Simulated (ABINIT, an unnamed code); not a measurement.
# Al2O3 (Corundum): one GW calculation in two programs, part 2 of 2

Wanted: a cross-check of GW on Al2O3 (Corundum) between programs and kinds of potentials.

ABINIT 10.8.3 and the unnamed code; PBE and many-body steps on it, plane waves. Known limits of the many-body steps: not at the basis limit.

So far. Step 3 (Screening, 4×4×4 mesh, 127 bands, screening to 141.5 eV): Local fields lower ε∞ by 7 %. Step 4 (ABINIT, norm-conserving, Godby-Needs plasmon pole): The gap on the mesh goes from 6.27 eV to 8.45 eV, a correction of +2.19 eV.

### 6. ABINIT, norm-conserving, contour deformation

This step: G0W0 on PBE, plane waves, norm-conserving pseudopotentials.

run.abi

```
acell 3*1.0 Angstrom
rprim 
  2.380249999995 1.374237978213 4.331866666707
  -2.380249999995 1.374237978213 4.331866666707
  -0.000000000000 -2.748475956495 4.331866666685
ntypat 2
znucl 13 8
natom 10
typat 1 1 1 1 2 2 2 2 2 2
xred 
  0.352160000000 0.352160000000 0.352160000000
  0.147840000000 0.147840000000 0.147840000000
  0.647840000000 0.647840000000 0.647840000000
  0.852160000000 0.852160000000 0.852160000000
  0.556680000000 0.943320000000 0.250000000000
  0.250000000000 0.556680000000 0.943320000000
  0.943320000000 0.250000000000 0.556680000000
  0.443320000000 0.056680000000 0.750000000000
  0.750000000000 0.443320000000 0.056680000000
  0.056680000000 0.750000000000 0.443320000000
pp_dirpath "pseudos"
pseudos "Al.upf, O.upf"
ecut 36
ngkpt 4 4 4
nshiftk 1
shiftk 0 0 0
kptopt 1
chksymbreak 0
istwfk *1
occopt 1
irdwfk 1
optdriver 4
nband 127
gwcalctyp 2
ecutsigx 36
symsigma 1
nkptgw 1
kptgw 
  0.0000000000 0.0000000000 0.0000000000
bdgw 
  22 26
ecuteps 5.2
irdscr 1
indata_prefix "in"
outdata_prefix "out"
tmpdata_prefix "tmp"
```

On the command line:

```bash
$ OMP_NUM_THREADS=1 mpirun -n 4 abinit run.abi > log
```

Numbers of over 12 decimals in the logs are rounded to 6 here.

The program printed:

```text
.Version 10.8.3 of ABINIT. v10.8.2 released Aug 2026.

 Symmetries : space group R-3 c (#167); Bravais hR (rhombohedral)
[... echo of the input left out ...]
== DATASET  1 ==================================================================
-   mpi_nproc: 4, omp_nthreads: 1 (-1 if OMP is not activated)

--- !DatasetInfo
iteration_state: {dtset: 1, }
dimensions: {natom: 10, nkpt: 13, mband: 127, nsppol: 1, nspinor: 1, nspden: 1, mpw: 5940, }
cutoff_energies: {ecut:  36.0, pawecutdg:  -1.0, }
electrons: {nelect:   4.80000000E+01, charge:   0.00000000E+00, occopt:   1.00000000E+00, tsmear:   1.00000000E-02, }

 SIGMA: Calculation of the GW corrections

 Based on a program developped by R.W. Godby, V. Olevano, G. Onida, and L. Reining.
 Incorporated in ABINIT by V. Olevano, G.-M. Rignanese, and M. Torrent.
.Using double precision arithmetic ; gwpc =  8

[... cell and pseudopotentials left out ...]
--------------------------------------------------------------------------------

 ==== K-mesh for the wavefunctions ====
 Number of points in the irreducible wedge :    13
[... list of points left out ...]
 Together with 12 symmetry operations and time-reversal symmetry
 yields    64 points in the full Brillouin Zone.

 ==== Q-mesh for screening function ====
 Number of points in the irreducible wedge :    13
[... list of points left out ...]
 Together with 12 symmetry operations and time-reversal symmetry
 yields    64 points in the full Brillouin Zone.

 vcoul_init : cutoff-mode = AUXILIARY_FUNCTION
 q-points for optical limit:   1
     1)      0.000010    0.000020    0.000030
 setmesh: FFT mesh size selected  =    54x   54x   54
          total number of points  =       157464

 Number of electrons calculated from density =   48.0000; Expected =   48.0000
[...]
number of symmetry operations                      12
 number of k-points in BZ                           64
 number of q-points in BZ                           64
 number of frequencies for dSigma/dE                 9
 frequency step for dSigma/dE [eV]                0.25
 number of omega for Sigma on real axis              0
 max omega for Sigma on real axis  [eV]           0.00
 zcut for avoiding poles [eV]                     0.10

 EPSILON^-1 parameters (SCR file):
 dimension of the eps^-1 matrix on file            321
 dimension of the eps^-1 matrix used               321
 number of plane-waves for wavefunctions          5879
 number of bands                                   127
 number of q-points in IBZ                          13
 number of frequencies                              24
 number of real frequencies                         16
 number of imag frequencies                          8

 matrix elements of self-energy operator (all in [eV])

 Perturbative Calculation

--- !SelfEnergy_ee
iteration_state: {dtset: 1, }
kpoint     : [   0.000,    0.000,    0.000, ]
spin       : 1
KS_gap     :    6.266
QP_gap     :    8.477
Delta_QP_KS:    2.210
data: !SigmaeeData |
     Band     E0 <VxcDFT>   SigX SigC(E0)      Z dSigC/dE  Sig(E)    E-E0       E
       22   5.137 -20.467 -25.963   4.389   0.811  -0.233 -21.364  -0.897   4.240
       22   0.000   0.000   0.000   0.000   0.000   0.000   0.000   0.000   0.000
       23   5.137 -20.467 -25.963   4.389   0.811  -0.233 -21.364  -0.897   4.240
[...]
26  14.369 -11.424  -6.101  -3.762   0.857  -0.167 -10.086   1.337  15.706
       26   0.000   0.000   0.000  -0.000   0.000   0.000  -0.000  -0.000  -0.000

== END DATASET(S) ==============================================================
================================================================================

 -outvars: echo values of variables after computation  --------
           etotal      0.0000000000E+00
            nband         127
             nkpt          13
          spgroup         167
 [... the other variables as echoed above ...]

 Calculation completed.
```

This step gave:

- G0W0 gap on the points computed: 8.476 eV
- starting gap on the mesh: 6.266 eV
- k of the valence top: 0, 0, 0
- k of the conduction bottom: 0, 0, 0
- Z at the valence top: 0.812
- Z at the conduction bottom: 0.851
- least direct G0W0 gap on the computed points: 8.476 eV

Against G0W0 in ABINIT (4×4×4 mesh, 127 bands, screening to 141.5 eV, Godby-Needs plasmon pole), the gap moves by +0.022 eV.

### 7. The unnamed code, norm-conserving, Godby-Needs plasmon pole

This step: unnamed code; G0W0 on PBE, plane waves, norm-conserving pseudopotentials.

G0W0 replaces the xc potential by the self-energy, built once from these orbitals. Only a window of levels is corrected, while the sums run over the empty bands that the input names.

input.yaml

```yaml
crystal:
  lattice:
    - [2.38025, 1.3742379782, 4.3318666667]
    - [-2.38025, 1.3742379782, 4.3318666667]
    - [0.0, -2.7484759565, 4.3318666667]
  atoms:
    - { symbol: Al, position: [0.35216, 0.35216, 0.35216] }
    - { symbol: Al, position: [0.14784, 0.14784, 0.14784] }
    - { symbol: Al, position: [0.64784, 0.64784, 0.64784] }
    - { symbol: Al, position: [0.85216, 0.85216, 0.85216] }
    - { symbol: O, position: [0.55668, 0.94332, 0.25] }
    - { symbol: O, position: [0.25, 0.55668, 0.94332] }
    - { symbol: O, position: [0.94332, 0.25, 0.55668] }
    - { symbol: O, position: [0.44332, 0.05668, 0.75] }
    - { symbol: O, position: [0.75, 0.44332, 0.05668] }
    - { symbol: O, position: [0.05668, 0.75, 0.44332] }
kpoints:
  mp_grid: { grid: [4, 4, 4] }
hamiltonian:
  xc: pbe
  pseudopotentials: { kind: nc, accuracy: standard }
scf:
  occupations: { method: fixed }
gw:
  n_empty_bands: 103
  ecut_chi: 141.5
  qp_bands: [v2, c2]
  qp_kpoints: [[0.0, 0.0, 0.0]]
  screening: { model: godby_needs }
  pair_densities: pseudo
  plasmon_pole_fit_frequency: 27.9012
basis:
  ecutwfc: 979.61
```

On the command line:

```bash
$ dft run input.yaml --threads 4 --pin off --max-ram 14745MiB --backend cpu --events-out ev --progress --plain --runs-dir out
```

The program printed:

```text
Warning: basis.ecutwfc = 979.61 eV is below the records' recommended 1142.878222 eV, and the density's cutoff is lower with it unless basis.ecutrho_ratio is high enough to keep the records' density cutoff: compare with a run at a higher cutoff
Engine: dft, aarch64-unknown-linux-gnu
Pseudopotentials: kind: nc
Pseudopotential: Al, nc, valence charge 3, recommended cutoff 544.227725 eV (normal), Al.nc.paw (PseudoDojo's, or run here from an input of PseudoDojo's; its table is named by hamiltonian.pseudopotentials.accuracy)
Pseudopotential: O, nc, valence charge 6, recommended cutoff 1142.878222 eV (normal), O.nc.paw (PseudoDojo's, or run here from an input of PseudoDojo's; its table is named by hamiltonian.pseudopotentials.accuracy)
Functional definition: PBE
  parameter kappa = 0.804
  parameter beta = 0.066725
  exchange = pbe_x(kappa = kappa, mu = beta*pi^2/3)
  correlation = pbe_c(beta = beta)
Crystal: 10 atoms, lattice volume = 85.018 Å³
Basis set: ecut = 979.61 eV, 5879 PW (Γ)
Bands: 34, of which v1, the nominal top of the filled ones, is band 24 counted from 1 (23 counted from 0)
Symmetry: 12 space group operations
Space group: R-3c (ITA 167), of the structure as read, at distance tolerance 4.4e-5 Å
k-points: 13 of 64
Non-local potential: Al, projectors of the file, l = 0: 2, l = 1: 2, l = 2: 2
Non-local potential: O, projectors of the file, l = 0: 2, l = 1: 2, l = 2: 1
Initial density: superposition of atomic densities (chi_scale 0.1, normalization cell, long waves kept (reshape's long-wave potential 0.00 eV rms))
Initial wavefunctions: pseudopotential atomic-orbital guess
Functional: x = pbe(κ = 0.804, μ = 0.219515), c = pbe(β = 0.066725)
SCF iter   1: F=—  HF=-2973.268106 eV  |F-HF|=—  |Δ(HF+E_count)|=         —  Δρ=1.33e-1  dr2=1.38e1  ethr=3.10e-3  ⟨swp⟩=5.0  Hψ=1745  notcnv=0  defer=94
preconditioner: auto → Resta (q_TF=auto, 2.480 Å⁻¹)  ε∞=3.3  [insulator: Δε(μ)=7.301 eV  Ē_g=18.561 eV  n_scr=20 (ndim 8)  ℏωp=27.9 eV  f_vac=0.000  ε∞_Penn≈3.3]
SCF iter   2: F=—  HF=-2969.268514 eV  |F-HF|=—  |Δ(HF+E_count)|=    4.00e0  Δρ=4.27e-2  dr2=7.96e-1  ethr=3.10e-3  ⟨swp⟩=2.9  Hψ=957  notcnv=0  defer=101
SCF iter   3: F=—  HF=-2969.234925 eV  |F-HF|=—  |Δ(HF+E_count)|=   3.36e-2  Δρ=2.15e-2  dr2=1.98e-1  ethr=1.66e-3  ⟨swp⟩=2.0  Hψ=420  notcnv=0  defer=103
SCF iter   4: F=—  HF=-2969.257741 eV  |F-HF|=—  |Δ(HF+E_count)|=   2.28e-2  Δρ=1.61e-3  dr2=1.13e-3  ethr=4.12e-4  ⟨swp⟩=3.0  Hψ=725  notcnv=0  defer=102
SCF iter   5: F=—  HF=-2969.259145 eV  |F-HF|=—  |Δ(HF+E_count)|=   1.40e-3  Δρ=2.77e-4  dr2=5.55e-5  ethr=2.36e-6  ⟨swp⟩=2.0  Hψ=699  notcnv=0  defer=104
SCF iter   6: F=—  HF=-2969.259172 eV  |F-HF|=—  |Δ(HF+E_count)|=   2.70e-5  Δρ=5.39e-5  dr2=2.20e-6  ethr=1.16e-7  ⟨swp⟩=2.0  Hψ=734  notcnv=0  defer=101
SCF iter   7: F=-2969.259174 eV  HF=-2969.259174 eV  |F-HF|=5.29e-8  |Δ(HF+E_count)|=   2.58e-6  Δρ=9.20e-6  dr2=5.26e-8  ethr=2.08e-10  ⟨swp⟩=13.7  Hψ=2609  notcnv=0
SCF 1 converged in 7 iterations: F = -2969.259174 eV  dr2 = 5.26e-8
NSCF: frozen V_eff on 13 k-points
G₀W₀ screening: q 1/13
[... further progress lines ...]
NSCF: frozen V_eff on 1 k-points
NSCF: frozen V_eff on 1 k-points
[...]
SCF converged after 7 iterations
Free energy (F): -2969.259174 eV
Harris-Foulkes:  -2969.259174 eV  (|F-HF|=5.29e-8)
Internal energy: -2969.259174 eV  (E = F + TS)
E sigma→0 (E₀):  -2969.259174 eV
Fermi energy:    7.719061 eV
--- Per-component energies (eV) ---
  E_band       = 66.540488
  E_kinetic    = 1961.081634
  E_local      = -2036.324669  (includes V_loc(G=0)·N_el)
  E_nonlocal   = -400.574445
  E_hartree    = 725.823859
  E_xc         = -821.534984
  E_vxc        = -909.289310  (∫ρ·V_xc dr)
  E_ewald      = -2397.730569
  E_smearing   = -0.000000  (= −TS)
  E_closure    = -0.000000  (closes the sum)
  Σ components = -2969.259174   (vs F -2969.259174, Δ=0.00e0)
--- Band table (eV; the first three rows and the last of 13) ---
  k-point 0: bands = [... 20 lower, 7.2307, 7.6744, 7.6744, 7.7191, 13.9853, 16.9066, 18.4963, 19.2832, ... 6 higher]
  k-point 1: bands = [... 20 lower, 6.9629, 7.2766, 7.5669, 7.6082, 15.2258, 17.8057, 17.8957, 18.5335, ... 6 higher]
  k-point 2: bands = [... 20 lower, 6.8190, 6.8190, 7.4498, 7.4498, 17.2127, 17.2127, 17.3982, 17.3982, ... 6 higher]
  k-point 12: bands = [... 20 lower, 7.3395, 7.3395, 7.3395, 7.3395, 16.4266, 16.4266, 18.8512, 18.8512, ... 6 higher]
--- G₀W₀: ω_p = 27.9012 eV, 64 q-points, 103 empty bands' worth ---
  eigenvalues of the whole cell's RPA ε∞ on this k-mesh (on a slab, of 1 + 4πα/V) = 3.0225, 3.0504, 3.0504; static W/v taken at q = 0 is 0.328777
  GN-PPA: 1848842/6706527 pairs with Re ω̃² < 0 across q-mesh
  bands read: the sum over 127 bands ends inside a degenerate multiplet in 3 slots, whose members it reads at an even weight; the widest, k=12: bands 127 to 130 (counted from 1) at 1/4 each
    ik  band        ε_KS         Σx   Σc(E_QP)       V_xc       Z   E_QP_lin       E_QP  E_QP is
     0    23      7.6744   -26.0698     4.6626   -20.4671  0.8167     6.7300     6.7343  root
     0    24      7.7191   -25.9398     4.6076   -20.3976  0.8172     6.7804     6.7845  root
     0    25     13.9853    -8.8924    -3.6074   -13.7788  0.8530    15.2699    15.2644  root
     0    26     16.9066    -6.1014    -4.0232   -11.4234  0.8608    18.2118    18.2054  root
```

Wall time 40 s (4 threads); peak memory 0.8 GiB.

The column dr2 measures how far the density is from self-consistency, as an energy; F and HF (Harris–Foulkes) agree once it is small.

This step gave:

```
G0W0 gap on the points computed : 8.480 eV
starting gap on the mesh        : 6.266 eV
Z at the valence top            : 0.8172
Z at the conduction bottom      : 0.8530
k of the valence top            : 0, 0, 0
k of the conduction bottom      : 0, 0, 0
gap by the linearised equation  : 8.489 eV
```

Against G0W0 in ABINIT (4×4×4 mesh, 127 bands, screening to 141.5 eV, Godby-Needs plasmon pole), the gap moves by +0.026 eV.

### 8. The unnamed code, PAW, contour deformation

This step: G0W0 on PBE, plane waves, PAW.

Edit input.yaml of step 7 so:

```diff
@@ -20,3 +20,2 @@
   xc: pbe
-  pseudopotentials: { kind: nc, accuracy: standard }
 scf:
@@ -28,6 +27,2 @@
   qp_kpoints: [[0.0, 0.0, 0.0]]
-  screening: { model: godby_needs }
-  pair_densities: pseudo
-  plasmon_pole_fit_frequency: 27.9012
-basis:
-  ecutwfc: 979.61
+  screening: { model: contour_deformation }
```

The program printed:

```text
[...]
Crystal: 10 atoms, lattice volume = 85.018 Å³
Basis set: ecut = 420 eV, 1653 PW (Γ)
Bands: 34, of which v1, the nominal top of the filled ones, is band 24 counted from 1 (23 counted from 0)
Symmetry: 12 space group operations
[...]
k-points: 13 of 64
[...]
SCF iter   1: F=—  HF=-5569.548618 eV  |F-HF|=—  |Δ(HF+E_count)|=         —  Δρ=1.69e-3  dr2=1.16e-3  ethr=1.77e-3  ⟨swp⟩=5.3  Hψ=1777  notcnv=0  defer=87
[...]
SCF iter   6: F=-5569.550833 eV  HF=-5569.550833 eV  |F-HF|=1.32e-9  |Δ(HF+E_count)|=   2.51e-9  Δρ=2.09e-6  dr2=2.10e-9  ethr=6.81e-11  ⟨swp⟩=10.0  Hψ=2376  notcnv=0
SCF 1 converged in 6 iterations: F = -5569.550833 eV  dr2 = 2.10e-9
[...]
NSCF: frozen V_eff on 13 k-points
G₀W₀ screening: q 1/13
[... further progress lines ...]
[...]
SCF converged after 6 iterations
Free energy (F): -5569.550833 eV
[...]
Internal energy: -5569.550833 eV  (E = F + TS)
E sigma→0 (E₀):  -5569.550833 eV
Fermi energy:    7.750965 eV
[...]
--- Band table (eV; the first three rows and the last of 13) ---
  k-point 0: bands = [... 20 lower, 7.2534, 7.7066, 7.7066, 7.7510, 13.9678, 16.9106, 18.5127, 19.2898, ... 6 higher]
  k-point 1: bands = [... 20 lower, 6.9864, 7.3014, 7.5967, 7.6382, 15.2220, 17.8162, 17.9062, 18.5498, ... 6 higher]
  k-point 2: bands = [... 20 lower, 6.8416, 6.8416, 7.4771, 7.4771, 17.2217, 17.2217, 17.4052, 17.4052, ... 6 higher]
  k-point 12: bands = [... 20 lower, 7.3684, 7.3684, 7.3684, 7.3684, 16.4293, 16.4293, 18.8590, 18.8590, ... 6 higher]
--- G₀W₀: contour deformation, 5 samples at zero and on the imaginary axis and 2 off it, 64 q-points, 103 empty bands' worth ---
[...]
0    23      7.7066   -26.9900     4.6563   -21.3928  0.8092     6.7600     6.7658  root
     0    24      7.7510   -26.9138     4.5988   -21.3873  0.8099     6.8177     6.8233  root
     0    25     13.9678   -11.3835    -3.6184   -16.6328  0.8516    15.6107    15.5988  root
     0    26     16.9106    -7.9116    -4.0345   -13.5347  0.8572    18.5124    18.4992  root
```

The job ended after 30 s (4 threads; peak memory 0.45 GiB).

Numbers from this step:

- G0W0 gap on the points computed: 8.776 eV
- starting gap on the mesh: 6.217 eV
- Z at the valence top: 0.8099
- Z at the conduction bottom: 0.8516
- k of the valence top: 0, 0, 0
- k of the conduction bottom: 0, 0, 0
- gap by the linearised equation: 8.793 eV

Against G0W0 in ABINIT (4×4×4 mesh, 127 bands, screening to 141.5 eV, contour deformation), the gap moves by +0.300 eV.

### 9. The unnamed code, norm-conserving, contour deformation

This step: G0W0 on PBE, plane waves, norm-conserving pseudopotentials.

Edit input.yaml of step 8 so:

```diff
@@ -20,2 +20,3 @@
   xc: pbe
+  pseudopotentials: { kind: nc, accuracy: standard }
 scf:
@@ -28 +29,4 @@
   screening: { model: contour_deformation }
+  pair_densities: pseudo
+basis:
+  ecutwfc: 979.61
```

The program printed:

```text
[...]
Crystal: 10 atoms, lattice volume = 85.018 Å³
Basis set: ecut = 979.61 eV, 5879 PW (Γ)
Bands: 34, of which v1, the nominal top of the filled ones, is band 24 counted from 1 (23 counted from 0)
Symmetry: 12 space group operations
[...]
k-points: 13 of 64
[...]
k-point 12: bands = [... 20 lower, 7.3395, 7.3395, 7.3395, 7.3395, 16.4266, 16.4266, 18.8512, 18.8512, ... 6 higher]
[...]
0    23      7.6744   -26.0698     4.6512   -20.4671  0.8101     6.7170     6.7229  root
     0    24      7.7191   -25.9398     4.5957   -20.3976  0.8107     6.7668     6.7726  root
     0    25     13.9853    -8.8924    -3.6037   -13.7788  0.8498    15.2753    15.2681  root
     0    26     16.9066    -6.1014    -4.0241   -11.4234  0.8560    18.2132    18.2045  root
[key lines of the parts left out:]
SCF converged after 7 iterations
Free energy (F): -2969.259174 eV
Fermi energy:    7.719061 eV
```

Run time: 50 s. Hardware: 4 threads; peak memory 0.8 GiB.

This step gave:

* G0W0 gap on the points computed: 8.495 eV
* starting gap on the mesh: 6.266 eV
* k of the valence top: 0, 0, 0
* k of the conduction bottom: 0, 0, 0
* gap by the linearised equation: 8.509 eV

Against G0W0 in ABINIT (4×4×4 mesh, 127 bands, screening to 141.5 eV, contour deformation), the gap moves by +0.019 eV.

### 10. The runs together

Times are wall times on the hardware named with each run, good to a factor of about two.

| run | mesh | bands | screening cutoff (eV) | DFT gap (eV) | gap on the mesh (eV) | direct (eV) | ε∞ used | time |
| --- | --- | --- | --- | --- | --- | --- | --- | --- |
| ABINIT, norm-conserving, Godby-Needs plasmon pole | 4×4×4 | 127 | 141.5 | 6.266 | 8.454 | 8.454 | 3.03 | - |
| ABINIT, norm-conserving, contour deformation | 4×4×4 | 127 | 141.5 | 6.266 | 8.476 | 8.476 | 3.03 | - |
| unnamed code, norm-conserving, Godby-Needs plasmon pole | 4×4×4 | 127 | 141.5 | 6.266 | 8.480 | - | 3.04 | 40 s |
| unnamed code, PAW, contour deformation | 4×4×4 | 127 | 141.5 | 6.217 | 8.776 | - | 3.08 | 30 s |
| unnamed code, norm-conserving, contour deformation | 4×4×4 | 127 | 141.5 | 6.266 | 8.495 | - | 3.04 | 50 s |

### 11. What came out

| Property | Result |
| --- | --- |
| ABINIT, norm-conserving, Godby-Needs plasmon pole | 8.454 eV |
| ABINIT, norm-conserving, contour deformation | 8.476 eV |
| unnamed code, norm-conserving, Godby-Needs plasmon pole | 8.480 eV |
| unnamed code, PAW, contour deformation | 8.776 eV |
| unnamed code, norm-conserving, contour deformation | 8.495 eV |
| known limits | not at the basis limit |

What this shows: unnamed code, norm-conserving, Godby-Needs plasmon pole lies +0.026 eV from ABINIT, norm-conserving, Godby-Needs plasmon pole; the starts differ by +0.000 eV and the shifts by +0.026 eV. The unnamed code solves the quasiparticle equation for its root while ABINIT linearises it; linearised, the unnamed code gives 8.489 eV, +0.035 eV from ABINIT. The unnamed code, PAW, contour deformation lies +0.300 eV from ABINIT, norm-conserving, contour deformation; the starts differ by −0.049 eV and the shifts by +0.349 eV. The unnamed code solves the quasiparticle equation for its root while ABINIT linearises it; linearised, the unnamed code gives 8.793 eV, +0.317 eV from ABINIT. The unnamed code, norm-conserving, contour deformation lies +0.019 eV from ABINIT, norm-conserving, contour deformation; the starts differ by +0.000 eV and the shifts by +0.019 eV. The unnamed code solves the quasiparticle equation for its root while ABINIT linearises it; linearised, the unnamed code gives 8.508 eV, +0.033 eV from ABINIT. Rows with PAW differ in potentials and in the treatment of core-valence exchange; only pairs with norm-conserving files and the same frequency model test the programs themselves. The unnamed code builds its density on the GW mesh itself and its time holds the whole chain; ABINIT read a density from a denser mesh. Bands and cutoff are finite, so the gap is not at the basis limit. The miss can reach some tenths of an eV and take either sign; the mesh is an error of its own. In the G0W0 runs levels were corrected at 1 k point alone, so a gap called «on the mesh» is the least over those, and an edge elsewhere would be missed.

[Paths, hosts, dates, memory and timing lines, banners, echoed tables and standing remarks are left out of the program output.]

[Logs are printed without paths, hosts, clocks, repeated set-up lines and the standing remarks that a program may print on its own settings, such as how far it seeks lower states.]

[Runs of the session that timed out or met a known fault of the program may be left out.]

[Hosts, paths, dates, database ids (printed as entryN), source tags and the programs' standing remarks are cut or masked in the printed files.]

[G0W0 gaps are taken among the corrected bands and points alone; a level outside them can change the order at an edge.]

[Where the unnamed code stands beside ABINIT at settings called matched, ABINIT's density can come from a denser mesh and the files from another edition; pairs whose starting gaps differed by over 0.03 eV were left out, so agreement reads better than it is.]
